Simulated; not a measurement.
# Te_O (+1) in a 81-atom cell of Li2O (Fm-3m)

Aim: the structure, spin and electronic states of Te_O in Li2O (Fm-3m) with charge +1. The model is a cell of 81 host atoms with 1 O taken out and 1 Te put in.

Method: plane-wave PAW DFT, PBEsol and r2SCAN; relaxation and single points of a defect supercell at fixed charge in a uniform background.

This is a report of a sequence of runs, with most program output left out.

## Step 1: Set-up

The cell holds 81 atoms: 54 Li, 26 O and 1 Te. Its edges and angles: a = 9.712 Å, b = 9.712 Å, c = 9.712 Å, α = 60.0°, β = 60.0°, γ = 60.0°. It derives from Li2O (space group Fm-3m). Nearest the centre at fractional (0.667, 0.333, 0.667): Te72 at 0.00 Å, Li62 at 1.98 Å, Li44 at 1.98 Å, Li58 at 1.98 Å, Li40 at 1.98 Å, Li31 at 1.98 Å, Li68 at 1.98 Å, Li34 at 1.98 Å. The cell carries charge +1.

Screening for the image-charge correction: ε∞ = 2.94, ε0 = 7.44, from a response run on this crystal (DFPT, PBEsol) at that run's own cell.

The cell's shortest repeat is 9.7 Å.

The run is spin-polarised, with the moment locked to 1 μB.

## Step 2: Relaxing the atoms, PBEsol

Each atom starts 0.05 Å or so off its site in a random direction: a symmetric start keeps its symmetry, and would miss off-centre moves and Jahn–Teller distortions. Forces are taken at one point at (¼, ¼, ¼). The cell holds 1 electron fewer than the neutral one, with a uniform background that keeps it neutral on the whole. The electron count is odd, so at least one spin is unpaired; this run locks the moment at 1 μB.

The input, qp1_M1.relax/input.yaml:

```yaml
crystal:
  lattice:
    - [0.0, 2.28906309, 2.28906309]
    - [2.28906309, 0.0, 2.28906309]
    - [2.28906309, 2.28906309, 0.0]
  atoms:
    - { symbol: Li, position: [0.75, 0.75, 0.75] }
    - { symbol: Li, position: [0.25, 0.25, 0.25] }
    - { symbol: O, position: [0.0, 0.0, 0.0] }
  supercell: [3, 3, 3]
  defects: [{ substitution: { at: 71, symbol: Te } }]
total_charge: 1
basis:
  ecutwfc: 420
  xc_grid: 2
hamiltonian:
  xc: pbesol
  pseudopotentials: { kind: paw, paw: { folder: soft_1 }, xc_functional: pbe }
kpoints:
  mp_grid: { grid: [1, 1, 1], shift: [0.25, 0.25, 0.25] }
magnetization:
  spin_polarized: true
  initial_magnetization: 1
  spin_locking: { lock_magnetization: hard }
scf:
  occupations: { method: fixed }
  max_iter: 80
output:
  forces: true
  charged_corrections: { epsilon: 2.94, static_epsilon: 7.44 }
relax:
  f_tol: 0.02
  max_steps: 80
  random_displacement: { amplitude: 0.05, seed: 892 }
checkpoint:
  write: "../qp1_M1.relax.run"
  compress: false
  write_wavefunctions: true
  write_every: 100000
```

Run with:

```sh
$ dft run input.yaml --threads 4 --pin off --max-ram 7536MiB --backend cpu --events-out ev --progress --plain --runs-dir out
```

Elapsed: 2.5 min, on 4 threads of Arm Neoverse V1, shared host; peak memory 2 GiB.

The steps of the relaxation:

```
step  energy less that of the first step (eV)  largest force component (eV/Å)
   1                                   0.0000                          4.3301
   2                                  -6.3421                          2.0152
   3                                  -8.4034                          0.4849
   4                                  -8.4782                          0.6626
   5                                  -8.7269                          0.1049
   6                                  -8.7341                          0.0309
   7                                  -8.7352                          0.0082
```

The atoms that moved most (Å, from the sites as typed, ahead of the random displacement, the mean shift of all atoms taken out):

```
atom      dx      dy      dz  length
Li34   0.249   0.292  -0.232   0.449
Li68  -0.245  -0.284   0.227   0.439
Li44   0.224  -0.294  -0.207   0.424
Li58  -0.222   0.287   0.206   0.417
Li71   0.234   0.230   0.230   0.401
Li40   0.252  -0.225   0.211   0.398
Li31  -0.233  -0.229  -0.228   0.398
Li62  -0.252   0.224  -0.210   0.397
```

The largest force component ends at 0.0082 eV/Å, within the tolerance of 0.02 eV/Å. The energy fell by 8.74 eV, counted from the randomly displaced start.

Neighbours of Te72 at the end:

```
atom  distance (Å)
Li62         2.379
Li40         2.379
Li71         2.381
Li31         2.382
Li44         2.397
Li58         2.400
Li34         2.423
Li68         2.426
```

## Step 3: Levels and charges at this geometry

The relaxed structure is kept and the sampling changed to a 2×2×2 shifted mesh. This run also reports how far each state near the gap is spread, and the spin density at the nuclei.

The sampling is now a 2×2×2 shifted mesh.

The input, qp1_M1.point/input.yaml:

```yaml
crystal:
  checkpoint: "../qp1_M1.relax.run"
  host: checkpoint
total_charge: 1
basis:
  ecutwfc: 420
  xc_grid: 2
hamiltonian:
  xc: pbesol
  pseudopotentials: { kind: paw, paw: { folder: soft_1 }, xc_functional: pbe }
kpoints:
  mp_grid: { grid: [2, 2, 2], shift: [0.5, 0.5, 0.5] }
magnetization:
  spin_polarized: true
  initial_magnetization: 1
  spin_locking: { lock_magnetization: hard }
scf:
  occupations: { method: fermi_dirac, width: 0.01 }
  max_iter: 80
output:
  forces: true
  eigenvalues: true
  charged_corrections:
    epsilon: 2.94
    static_epsilon: 7.44
    defect_position: [0.666667, 0.333333, 0.666667]
  eigenstates: { localisation: true }
  populations: true
  efg: {}
checkpoint:
  read: "../qp1_M1.relax.run"
  write: "../qp1_M1.point.run"
  compress: false
  write_wavefunctions: false
  write_every: 100000
```

Elapsed: 2.6 min, on 4 threads; peak memory 3.5 GiB; 10 min of CPU time.

Under PBEsol at a 2×2×2 shifted mesh the largest force component on this structure is 0.14 eV/Å, so it isn't at rest in these settings.

From eigenstates.tsv, first k-point; energies on the run's zero. The participation number counts the atoms that a state is spread over, of 81; bands count from 0.

```
spin  band  energy (eV)  occupation  participation  largest share on  share
down   159        3.119        1.00           31.9               O21   0.05
down   160        3.168        1.00           25.0               O66   0.07
down   161        3.174        1.00           23.9               O15   0.07
down   162        3.276        1.00           25.5               O12   0.06
down   163        3.282        1.00           26.6               O66   0.05
down   164        4.318        1.00            7.0              Te72   0.33
down   165        4.403        0.11            7.3              Te72   0.32
down   166        4.574        0.00            6.7              Te72   0.34
down   167        8.926        0.00           70.4              Li40   0.02
down   168        8.940        0.00           73.0              Li58   0.03
down   169        8.950        0.00           72.8              Li68   0.03
  up   161        3.142        1.00           25.3               O15   0.07
  up   162        3.260        1.00           26.0               O12   0.06
  up   163        3.269        1.00           26.4               O42   0.05
  up   164        4.167        1.00            7.7              Te72   0.30
  up   165        4.205        1.00            7.3              Te72   0.32
  up   166        4.210        1.00            7.5              Te72   0.31
  up   167        8.916        0.00           72.3              Li40   0.03
  up   168        8.927        0.00           73.6              Li58   0.03
  up   169        8.940        0.00           69.9              Li68   0.02
  up   170        9.215        0.00           71.4              Li71   0.03
  up   171        9.523        0.00           66.9              Li40   0.03
```

Löwdin populations of the atoms near the centre, and their excess over far atoms of the same element, which can also hold differences between inequivalent host sites (the log counts sites from 0):

```
atom  distance from the centre (Å)  electrons  excess
Te72                          0.01     16.645       -
Li40                          2.37      2.300   0.020
Li71                          2.38      2.300   0.021
Li31                          2.38      2.301   0.021
Li62                          2.39      2.300   0.020
Li44                          2.40      2.298   0.018
Li58                          2.40      2.298   0.018
Li68                          2.42      2.296   0.016
```

The largest moments in the atoms' spheres: Te72 0.19, O39 0.07, O15 0.07, O57 0.06, O78 0.06, O54 0.03 μB.

Contact couplings A = (2/3) μ0 ge μB gN μN ρs / (2S h), for each element's most abundant magnetic isotope:

```
atom  isotope  distance from the centre (Å)  contact spin density (e/Å³)  A (MHz)
Te72    125Te                          0.01                       -0.503    106.0
 O39      17O                          3.27                       0.0976     -8.8
 O15      17O                          3.27                       0.0933     -8.4
 O57      17O                          3.31                       0.0611     -5.5
 O78      17O                          3.30                       0.0604     -5.4
 O66      17O                          3.32                       0.0242     -2.2
 O69      17O                          3.32                       0.0239     -2.1
 O54      17O                          3.32                       0.0238     -2.1
  O9      17O                          3.34                       0.0235     -2.1
Li71      7Li                          2.38                     -0.00771     -2.0
```

## Step 4: Single point on the relaxed structure, r2SCAN

r2SCAN on the same structure is run to see how far the result rests on the functional, though not on the errors that semilocal functionals share; the sampling changes too, to one point at (¼, ¼, ¼), so differences hold both changes. This run also reports how far each state near the gap is spread, and the spin density at the nuclei.

The sampling is now one point at (¼, ¼, ¼).

The input, qp1_M1.r2scan/input.yaml:

```yaml
crystal:
  checkpoint: "../qp1_M1.relax.run"
  host: checkpoint
total_charge: 1
basis:
  ecutwfc: 500
  xc_grid: 2
hamiltonian:
  xc: r2scan
  pseudopotentials: { kind: paw, paw: { folder: soft_1 } }
kpoints:
  mp_grid: { grid: [1, 1, 1], shift: [0.25, 0.25, 0.25] }
magnetization:
  spin_polarized: true
  initial_magnetization: 1
  spin_locking: { lock_magnetization: hard }
scf:
  occupations: { method: fermi_dirac, width: 0.01 }
  max_iter: 80
output:
  forces: true
  eigenvalues: true
  charged_corrections:
    epsilon: 2.94
    static_epsilon: 7.44
    defect_position: [0.666667, 0.333333, 0.666667]
  eigenstates: { localisation: true }
  populations: true
  efg: {}
checkpoint:
  write: "../qp1_M1.r2scan.run"
  compress: false
  write_wavefunctions: false
  write_every: 100000
```

Elapsed: 100 s, on 4 threads; peak memory 2.6 GiB; 6.5 min of CPU time.

Under r2SCAN at one point at (¼, ¼, ¼) the largest force component on this structure is 0.04 eV/Å.

Under r2SCAN at one point at (¼, ¼, ¼), the highest filled state is spin down, spread over 7 of 81 atoms, and the lowest empty one, 0.39 eV above it, is spin down, spread over 6 of 81 atoms.

The largest moments in the atoms' spheres: Te72 0.21, O39 0.10, O15 0.10, O57 0.05, O78 0.05, O66 0.02 μB.

Contact couplings A = (2/3) μ0 ge μB gN μN ρs / (2S h), for each element's most abundant magnetic isotope:

```
atom  isotope  distance from the centre (Å)  contact spin density (e/Å³)  A (MHz)
Te72    125Te                          0.01                       -0.425     89.6
 O39      17O                          3.27                        0.247    -22.2
 O15      17O                          3.27                        0.237    -21.3
 O57      17O                          3.31                        0.109     -9.8
 O78      17O                          3.30                        0.108     -9.7
```

From the caveats of place-levels on the PBEsol run of this state at a 2×2×2 shifted mesh, each cut to its opening words:

- charge +1 (1 μB): it parts from the run at its places by a charge that spreads by about 1.6 Å along one vector (1.4 Å or more is wide), by its potential at epsilon 2.94, taken [...]
- charge +1 (1 μB): its alignment with the host at atomic sites is doubtful: the mean over the far sites moves by +0.3988 eV from their farther parts to their nearer, more than [...]
- charge +1 (1 μB): its displacements don't fall off away from the defect: farther atoms stand 0.026 Å off the host's places

## Step 5: Summary of results

```yaml
charge: +1
total_moment: 1.00 μB, locked in the input
energy_gained_in_the_first_finished_relaxation_of_this_state_as_set_up: 8.74 eV, from the randomly displaced start
largest_displacement_from_the_ideal_sites_pbesol: 0.45 Å
neighbours_of_te72_pbesol: Li 2.38, Li 2.38, Li 2.38, Li 2.38, Li 2.40, Li 2.40, Li 2.42, Li 2.43 Å
correction_by_place_levels_image_charge_and_alignment_pbesol: 0.83 eV
move_of_te72_off_its_site: 0.01 Å
states_at_the_filling_edge_pbesol_2x2x2_shifted_mesh: filled in part
largest_moment_in_an_atom_s_sphere_pbesol_2x2x2_shifted_mesh: 0.19 μB on Te72
highest_filled_state_at_the_first_k_point_r2scan_one_point_at: spin down, spread over 7 of 81 atoms
lowest_empty_state_at_the_first_k_point_r2scan_one_point_at: 0.39 eV above it, spin down, spread over 6 of 81 atoms
largest_moment_in_an_atom_s_sphere_r2scan_one_point_at: 0.21 μB on Te72
largest_contact_hyperfine_coupling_r2scan_one_point_at: 90 MHz (125Te, Te72)
```

**Reading.** At charge +1 the cell relaxes by 8.74 eV from its start (a figure that depends in part on that start) in its first finished relaxation; after the last one (PBEsol) atoms stand up to 0.45 Å from the ideal sites; at the first k-point (r2SCAN, one point at (¼, ¼, ¼)) the highest filled state is spread over 7 of 81 atoms and the lowest empty one lies 0.39 eV above it. place-levels (PBEsol) holds charge +1 at 1 μB, and puts (+1/0) at 0.76 eV above the valence top, with a gap of 4.88 eV. The energy fell by 8.735 eV from the randomly displaced start; against the sites as typed, Li34 ends farthest off, by 0.45 Å, once the mean shift is taken out. Under PBEsol at a 2×2×2 shifted mesh the largest force component on this structure is 0.14 eV/Å, so it isn't at rest in these settings. Against a neutral run at the same places, place-levels reads the difference in charge as wide (1.65 Å where it is widest against the cell, wide from 1.37 Å); the carrier so read can be that of either run. Under PBEsol at a 2×2×2 shifted mesh, some levels at the filling edge are filled in part, under a smearing of 0.01 eV. Limits (PBEsol results): PBEsol makes the gap too small and tends to spread out bound carriers; spin–orbit coupling, which can matter with heavy atoms, is left out; force components of up to 0.14 eV/Å remain in a run at the final settings.

[Logs are printed without paths, hosts, clocks, repeated set-up lines and the standing remarks that a program may print on its own settings, such as how far it seeks lower states.]

[Hosts, paths, dates, database ids (printed as entryN), source tags and the programs' standing remarks are cut or masked in the printed files.]

[A defect's name tells the site on which it was built; relaxed atoms can leave that site.]

[For some hosts the program warned that the k-mesh of the response run may be too coarse for force constants and the static dielectric constant; such warnings are not shown here.]
